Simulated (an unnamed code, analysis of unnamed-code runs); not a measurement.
# monolayer IrCl3 with a Li adatom (hollow): binding, spin and levels, part 2 of 3

What does the Li adatom (hollow) do on monolayer IrCl3: height, moment, energy and levels? Model: a cell of 32 host atoms with 1 Li put in.

unnamed code; plane-wave PAW DFT, PBE; supercells relaxed in a periodic cell with vacuum, the primitive cell and the final single points with the Coulomb interaction cut along the normal.

So far. Step 4 (Band edges against the vacuum level): The band edges were searched for over the zone, on the density of this mesh. The valence top lies 6.14 eV and the conduction bottom 4.17 eV below the vacuum level: a gap of 1.98 eV.

### Step 5. Relaxing the neutral defect

Level of this step: plane-wave PAW DFT, PBE, fully periodic cell with vacuum; relaxation of a defect in a monolayer at fixed charge, a uniform background where charged (unnamed code).

Atoms start from random displacements, so no symmetry is imposed. The relaxation runs in a plain periodic cell, 22 Å high against 37 Å with the cut-off, with 19 Å between the perfect sheet and its image; that is cheaper, but a defect with a dipole feels the field of its images there. The electron count is odd, and the moment is held at 1 μB.

The input, q0_M1.relax_smeared/input.yaml:

```yaml
crystal:
  lattice:
    - [12.27316789, -0.00102808, 0.0]
    - [-6.13470152, 10.62881627, 0.0]
    - [0.0, 0.0, 22.0]
  atoms:
    - { symbol: Ir, position: [0.49072559, 0.33325479, 0.5] }
    - { symbol: Ir, position: [0.15740362, 0.16659381, 0.5] }
    - { symbol: Cl, position: [0.0011845, -6.631e-05, 0.44121775] }
    - { symbol: Cl, position: [0.32406461, 0.17705431, 0.44121151] }
    - { symbol: Cl, position: [0.14694471, 0.3228138, 0.44121775] }
    - { symbol: Cl, position: [0.0011845, 0.1770348, 0.55878225] }
    - { symbol: Cl, position: [0.32406461, 0.32279429, 0.55878849] }
    - { symbol: Cl, position: [0.14694471, 0.49991491, 0.55878225] }
    - { symbol: Ir, position: [0.49072559, 0.83325479, 0.5] }
    - { symbol: Ir, position: [0.15740362, 0.66659381, 0.5] }
    - { symbol: Cl, position: [0.0011845, 0.49993369, 0.44121775] }
    - { symbol: Cl, position: [0.32406461, 0.67705431, 0.44121151] }
    - { symbol: Cl, position: [0.14694471, 0.8228138, 0.44121775] }
    - { symbol: Cl, position: [0.0011845, 0.6770348, 0.55878225] }
    - { symbol: Cl, position: [0.32406461, 0.82279429, 0.55878849] }
    - { symbol: Cl, position: [0.14694471, 0.99991491, 0.55878225] }
    - { symbol: Ir, position: [0.99072559, 0.33325479, 0.5] }
    - { symbol: Ir, position: [0.65740362, 0.16659381, 0.5] }
    - { symbol: Cl, position: [0.5011845, -6.631e-05, 0.44121775] }
    - { symbol: Cl, position: [0.82406461, 0.17705431, 0.44121151] }
    - { symbol: Cl, position: [0.64694471, 0.3228138, 0.44121775] }
    - { symbol: Cl, position: [0.5011845, 0.1770348, 0.55878225] }
    - { symbol: Cl, position: [0.82406461, 0.32279429, 0.55878849] }
    - { symbol: Cl, position: [0.64694471, 0.49991491, 0.55878225] }
    - { symbol: Ir, position: [0.99072559, 0.83325479, 0.5] }
    - { symbol: Ir, position: [0.65740362, 0.66659381, 0.5] }
    - { symbol: Cl, position: [0.5011845, 0.49993369, 0.44121775] }
    - { symbol: Cl, position: [0.82406461, 0.67705431, 0.44121151] }
    - { symbol: Cl, position: [0.64694471, 0.8228138, 0.44121775] }
    - { symbol: Cl, position: [0.5011845, 0.6770348, 0.55878225] }
    - { symbol: Cl, position: [0.82406461, 0.82279429, 0.55878849] }
    - { symbol: Cl, position: [0.64694471, 0.99991491, 0.55878225] }
    - { symbol: Li, position: [0.481463, 0.499849, 0.62982291] }
basis:
  ecutwfc: 420
  xc_grid: 2
hamiltonian:
  xc: pbe
kpoints:
  mp_grid: { grid: [1, 1, 1] }
magnetization:
  spin_polarized: true
  initial_magnetization: 1
  spin_locking: { lock_magnetization: hard }
scf:
  occupations: { method: fermi_dirac, width: 0.01 }
  max_iter: 60
output:
  forces: true
relax:
  f_tol: 0.03
  max_steps: 80
  random_displacement: { amplitude: 0.03, seed: 538 }
```

Started as:

```sh
$ dft run input.yaml --threads 4 --pin off --max-ram 9420MiB --backend cpu --events-out ev --progress --plain --runs-dir out
```

Numbers of over 12 decimals in the logs are rounded to 6 here.

Log:

```text
[...]
Crystal: 33 atoms, lattice volume = 2869.745 Å³
Basis set: ecut = 420 eV, 56163 PW (Γ), exchange–correlation on 180×180×300 points (8 copies of the dense FFT grid, shifted against one another)
Bands: 187, of which v1, the nominal top of the filled ones, is band 154 counted from 1 (153 counted from 0)
Symmetry: 1 space group operations
k-points: 1
[...]
Starting moments: Σ|m| = 1 μB on 33 of 33 sites
[...]
SCF iter   1: F=—  HF=-121596.220738 eV  |F-HF|=—  |Δ(HF+E_count)|=         —  Δρ=1.42e-2 (↑1.34e-2 ↓1.42e-2)  dr2=6.62e0  dr2_m=3.08e-2  M=1.000 μB ∫|m|=1.005 μB  β_m=0.30  ethr=2.15e-3  ⟨swp⟩=2.0  Hψ=2034  notcnv=0
[...]
spin=Collinear: Resta preconditioning applied to the charge; magnetization (m = ρ↑ − ρ↓) channel mixes plain (no charge-response kernel on spin).
SCF iter   2: F=—  HF=-121603.558770 eV  |F-HF|=—  |Δ(HF+E_count)|=    7.34e0  Δρ=1.01e-2 (↑9.47e-3 ↓1.01e-2)  dr2=3.14e0  dr2_m=1.91e-2  M=1.000 μB ∫|m|=1.007 μB  β_m=0.64  ethr=2.15e-3  ⟨swp⟩=2.0  Hψ=410  notcnv=0
[...]
SCF iter  13: F=-121610.890277 eV  HF=-121610.890278 eV  |F-HF|=4.72e-7  |Δ(HF+E_count)|=   2.33e-8  Δρ=3.16e-6 (↑3.16e-6 ↓6.17e-7)  dr2=5.76e-7  dr2_m=6.35e-8  M=1.000 μB ∫|m|=1.061 μB  ethr=5.29e-10  ⟨swp⟩=2.0  Hψ=688  notcnv=0
SCF 1 converged in 13 iterations: F = -121610.890277 eV  dr2 = 5.76e-7
[...]
relax step   1: F+E_penalty+E_count = -121610.89027727 eV  Δ(F+E_penalty+E_count) = +0.000e0 eV  max|allowed force component| = 7.207e-1 eV/Å  Δτ_max = 0.0000 Å  (13 SCF iters, dr2 threshold 2.25e-5 eV, accepted)
[...]
relax step   2: F+E_penalty+E_count = -121611.20336448 eV  Δ(F+E_penalty+E_count) = -3.131e-1 eV  max|allowed force component| = 3.988e-1 eV/Å  Δτ_max = 0.1991 Å  (10 SCF iters, dr2 threshold 3.25e-5 eV, accepted)
relax step   3: F+E_penalty+E_count = -121611.31734233 eV  Δ(F+E_penalty+E_count) = -1.140e-1 eV  max|allowed force component| = 1.981e-1 eV/Å  Δτ_max = 0.1909 Å  (15 SCF iters, dr2 threshold 9.94e-6 eV, accepted)
relax step   4: F+E_penalty+E_count = -121611.35579038 eV  Δ(F+E_penalty+E_count) = -3.845e-2 eV  max|allowed force component| = 1.337e-1 eV/Å  Δτ_max = 0.1105 Å  (8 SCF iters, dr2 threshold 9.69e-6 eV, accepted)
relax step   5: F+E_penalty+E_count = -121611.37951056 eV  Δ(F+E_penalty+E_count) = -2.372e-2 eV  max|allowed force component| = 8.193e-2 eV/Å  Δτ_max = 0.1100 Å  (10 SCF iters, dr2 threshold 4.41e-6 eV, accepted)
relax step   6: F+E_penalty+E_count = -121611.39686945 eV  Δ(F+E_penalty+E_count) = -1.736e-2 eV  max|allowed force component| = 9.741e-2 eV/Å  Δτ_max = 0.1027 Å  (10 SCF iters, dr2 threshold 2.52e-6 eV, accepted)
relax step   7: F+E_penalty+E_count = -121611.41629034 eV  Δ(F+E_penalty+E_count) = -1.942e-2 eV  max|allowed force component| = 1.903e-1 eV/Å  Δτ_max = 0.0955 Å  (10 SCF iters, dr2 threshold 3.56e-6 eV, accepted)
relax step   8: F+E_penalty+E_count = -121611.46221310 eV  Δ(F+E_penalty+E_count) = -4.592e-2 eV  max|allowed force component| = 1.979e-1 eV/Å  Δτ_max = 0.1953 Å  (6 SCF iters, dr2 threshold 3.62e-5 eV, accepted)
relax step   9: F+E_penalty+E_count = -121611.45805347 eV  Δ(F+E_penalty+E_count) = +4.160e-3 eV  max|allowed force component| = 3.897e-1 eV/Å  Δτ_max = 0.1944 Å  (6 SCF iters, dr2 threshold 3.91e-5 eV, rejected (line search))
relax step  10: F+E_penalty+E_count = -121611.50334034 eV  Δ(F+E_penalty+E_count) = -4.113e-2 eV  max|allowed force component| = 7.529e-2 eV/Å  Δτ_max = 0.0950 Å  (8 SCF iters, accepted)
relax step  11: F+E_penalty+E_count = -121611.51602338 eV  Δ(F+E_penalty+E_count) = -1.268e-2 eV  max|allowed force component| = 4.880e-2 eV/Å  Δτ_max = 0.1000 Å  (8 SCF iters, accepted)
relax step  12: F+E_penalty+E_count = -121611.52397675 eV  Δ(F+E_penalty+E_count) = -7.953e-3 eV  max|allowed force component| = 4.280e-2 eV/Å  Δτ_max = 0.1442 Å  (8 SCF iters, accepted)
relax step  13: F+E_penalty+E_count = -121611.51743135 eV  Δ(F+E_penalty+E_count) = +6.545e-3 eV  max|allowed force component| = 1.091e-1 eV/Å  Δτ_max = 0.1691 Å  (8 SCF iters, rejected (line search))
[...]
relax step  14: F+E_penalty+E_count = -121611.52810784 eV  Δ(F+E_penalty+E_count) = -4.131e-3 eV  max|allowed force component| = 2.742e-2 eV/Å  Δτ_max = 0.0830 Å  (8 SCF iters, accepted)
SCF converged after 8 iterations
Stability checked in part: among states of this total moment the steps that led to this state did not find it unstable. No probe was made; neither looks for a lower state of another moment (fixed_total_moment; see scf.lower_state_search)
Magnetization: 1.0000 μB (154.0000 up, 153.0000 down)
Absolute magnetization: 1.1162 μB (∫|ρ↑−ρ↓|, with the PAW one-centre terms)
[...]
Per-site moments (μB) at R_I (Å): [(-0.010238, 0.964990), (0.573256, 0.954419), (0.122051, 0.965033), [... 30 left out ...]
Free energy (F): -121611.528108 eV
[...]
Internal energy: -121611.528108 eV  (E = F + TS)
E sigma→0 (E₀):  -121611.528108 eV
Fermi energy:    -1.453264 (↑ -1.449982, ↓ -1.727739) eV
[...]
--- Forces (eV/Å), atoms counted from 1 ---
  atom   1  Ir    -0.01921384     0.02723443     0.00498359
  atom   2  Ir    -0.00322437    -0.01657138    -0.00206547
  atom   3  Cl     0.00258601     0.00664831     0.00491756
  atom   4  Cl     0.00592643    -0.00265857    -0.00032980
  atom   5  Cl     0.00413964     0.00396272     0.00977076
  atom   6  Cl     0.00227957     0.00641525     0.00145363
  atom   7  Cl     0.00631156    -0.00524204    -0.01092065
  atom   8  Cl    -0.01118132    -0.00147525    -0.00623761
  atom   9  Ir    -0.01819000     0.00654360     0.00780113
  atom  10  Ir     0.00086684     0.01245514     0.00303324
  atom  11  Cl     0.00235828     0.00091249    -0.00100374
  atom  12  Cl     0.00091574    -0.00907282     0.00384930
  atom  13  Cl     0.01015419     0.00272929    -0.00549977
  atom  14  Cl    -0.00468906     0.00024089    -0.00146799
  atom  15  Cl    -0.00567239     0.00009727     0.02005463
  atom  16  Cl     0.00387088    -0.00318573     0.00534829
  atom  17  Ir    -0.00681402    -0.00265028     0.00769779
  atom  18  Ir     0.01755852    -0.01802253     0.00042123
  atom  19  Cl    -0.01222899     0.00849943    -0.01174973
  atom  20  Cl     0.00487058     0.00380265    -0.00822895
  atom  21  Cl    -0.00554300    -0.00180493     0.01396938
  atom  22  Cl     0.00280773    -0.00036644    -0.00705187
  atom  23  Cl    -0.00028533    -0.00180869    -0.00354499
  atom  24  Cl    -0.00794621    -0.00376873    -0.00559441
  atom  25  Ir     0.00034326     0.00315878     0.00502139
  atom  26  Ir     0.00151381    -0.02742145     0.02021026
  atom  27  Cl     0.00089335    -0.00156048    -0.00069881
  atom  28  Cl     0.00197806    -0.00049799    -0.01097788
  atom  29  Cl     0.00129166    -0.00108406     0.00082473
  atom  30  Cl     0.02328808     0.00602307    -0.02224087
  atom  31  Cl    -0.00096303     0.00177420    -0.01145407
  atom  32  Cl     0.00172392     0.00006913    -0.00727006
  atom  33  Li     0.00029206     0.00663712     0.00711641
  max |Σ_I F_I| component: 1.37e-4 eV/Å
--- Relaxed structure (14 steps of the walk, 12 accepted, 0 SCFs on fresh bases) ---
  F+E_penalty+E_count = -121611.52810784 eV   max|allowed force component| = 2.742e-2 eV/Å
  atoms:
    - { symbol: Ir, position: [0.491868, 0.331826, 0.506967] }
    - { symbol: Ir, position: [0.148338, 0.164230, 0.496831] }
    - { symbol: Cl, position: [-0.014415, -0.024630, 0.429739] }
    - { symbol: Cl, position: [0.324379, 0.185112, 0.447595] }
    - { symbol: Cl, position: [0.144329, 0.325149, 0.440253] }
    - { symbol: Cl, position: [-0.009454, 0.172101, 0.554472] }
    - { symbol: Cl, position: [0.347692, 0.328123, 0.581074] }
    - { symbol: Cl, position: [0.145458, 0.498445, 0.558437] }
    - { symbol: Ir, position: [0.491297, 0.835061, 0.500350] }
    - { symbol: Ir, position: [0.158422, 0.667118, 0.499858] }
    - { symbol: Cl, position: [0.001955, 0.503867, 0.440454] }
    - { symbol: Cl, position: [0.325718, 0.676906, 0.441867] }
    - { symbol: Cl, position: [0.145996, 0.819490, 0.439355] }
    - { symbol: Cl, position: [0.004989, 0.679413, 0.559676] }
    - { symbol: Cl, position: [0.324615, 0.826028, 0.558247] }
    - { symbol: Cl, position: [0.140173, 0.998534, 0.553289] }
    - { symbol: Ir, position: [0.987619, 0.334497, 0.498268] }
    - { symbol: Ir, position: [0.655523, 0.165859, 0.498714] }
    - { symbol: Cl, position: [0.500564, -0.003403, 0.440383] }
    - { symbol: Cl, position: [0.821743, 0.181381, 0.438035] }
    - { symbol: Cl, position: [0.636702, 0.318276, 0.440854] }
    - { symbol: Cl, position: [0.501119, 0.170754, 0.561036] }
    - { symbol: Cl, position: [0.820230, 0.323904, 0.557000] }
    - { symbol: Cl, position: [0.662273, 0.506024, 0.563996] }
    - { symbol: Ir, position: [0.988213, 0.828612, 0.496701] }
    - { symbol: Ir, position: [0.659124, 0.667343, 0.502976] }
    - { symbol: Cl, position: [0.495481, 0.497104, 0.449964] }
    - { symbol: Cl, position: [0.815210, 0.665685, 0.442206] }
    - { symbol: Cl, position: [0.645430, 0.818729, 0.442610] }
    - { symbol: Cl, position: [0.508033, 0.686755, 0.564954] }
    - { symbol: Cl, position: [0.828690, 0.827728, 0.557279] }
    - { symbol: Cl, position: [0.650581, 1.002292, 0.557723] }
    - { symbol: Li, position: [0.496635, 0.512074, 0.613531] }
```

Elapsed: 5.5 min, on 4 threads of Arm Neoverse V2, shared host; peak memory 3.6 GiB.

In the next tables energies count from the displaced start, and moves from the positions in the input.

Relaxation path:

```
step  energy less that of the first step (eV)  largest force component (eV/Å)
   1                                   0.0000                          0.7207
   2                                  -0.3131                          0.3988
   3                                  -0.4271                          0.1981
   4                                  -0.4655                          0.1337
   5                                  -0.4892                          0.0819
   6                                  -0.5066                          0.0974
   7                                  -0.5260                          0.1903
   8                                  -0.5719                          0.1979
   9                                  -0.5678                          0.3897
  10                                  -0.6131                          0.0753
  11                                  -0.6257                          0.0488
  12                                  -0.6337                          0.0428
  13                                  -0.6272                          0.1091
  14                                  -0.6378                          0.0274
```

Relaxation steps 9, 13 were tried and not accepted.

The atoms that moved most (Å, from the sites as typed, ahead of the random displacement, the mean shift of all atoms taken out):

```
atom      dx      dy      dz  length
 Cl7   0.259   0.059   0.487   0.555
Li33   0.113   0.132  -0.362   0.401
 Cl3  -0.039  -0.259  -0.256   0.366
Cl24   0.152   0.067   0.111   0.200
Cl27  -0.051  -0.028   0.189   0.198
Cl30   0.026   0.106   0.133   0.171
 Cl4  -0.044   0.088   0.137   0.169
 Ir1   0.024  -0.013   0.150   0.152
```

Final coordinates:

```xyz
33
Lattice="12.2732 -0.0010 0.0000 -6.1347 10.6288 0.0000 0.0000 0.0000 22.0000" Properties=species:S:1:pos:R:3
Ir    4.0011    3.5264   11.1533
Ir    0.8131    1.7454   10.9303
Cl   -0.0258   -0.2618    9.4543
Cl    2.8456    1.9672    9.8471
Cl   -0.2233    3.4558    9.6856
Cl   -1.1718    1.8292   12.1984
Cl    2.2543    3.4872   12.7836
Cl   -1.2726    5.2977   12.2856
Ir    0.9069    8.8752   11.0077
Ir   -2.1482    7.0905   10.9969
Cl   -3.0671    5.3555    9.6900
Cl   -0.1550    7.1944    9.7211
Cl   -3.2355    8.7101    9.6658
Cl   -4.1068    7.2214   12.3129
Cl   -1.0834    8.7794   12.2814
Cl   -4.4053   10.6131   12.1724
Ir   10.0692    3.5543   10.9619
Ir    7.0279    1.7622   10.9717
Cl    6.1644   -0.0367    9.6884
Cl    8.9727    1.9270    9.6368
Cl    5.8618    3.3822    9.6988
Cl    5.1028    1.8144   12.3428
Cl    8.0798    3.4419   12.2540
Cl    5.0239    5.3778   12.4079
Ir    7.0452    8.8061   10.9274
Ir    3.9956    7.0924   11.0655
Cl    3.0315    5.2831    9.8992
Cl    5.9214    7.0746    9.7285
Cl    2.8988    8.7015    9.7374
Cl    2.0221    7.2989   12.4290
Cl    5.0928    8.7969   12.2601
Cl    1.8359   10.6525   12.2699
Li    2.9539    5.4422   13.4977
```

With the common shift of the atoms taken out, the largest displacement is 0.55 Å, and the sheet with its defect is 1.46 Å thicker than the perfect one.

The adatom ends 0.71 Å above the sheet's highest atom, with Cl7 at 2.20 Å, Cl30 at 2.34 Å, Cl24 at 2.34 Å and Ir26 at 3.12 Å nearest.

(Continued in part 3 of 3.)

[Logs are printed without paths, hosts, clocks, repeated set-up lines and the standing remarks that a program may print on its own settings, such as how far it seeks lower states.]

[Hosts, paths, dates, database ids (printed as entryN), source tags and the programs' standing remarks are cut or masked in the printed files.]

[Maps of the electrostatic potential energy from the unnamed code leave out the sawtooth potential of an applied field or a dipole correction, so their vacuum need not be flat.]
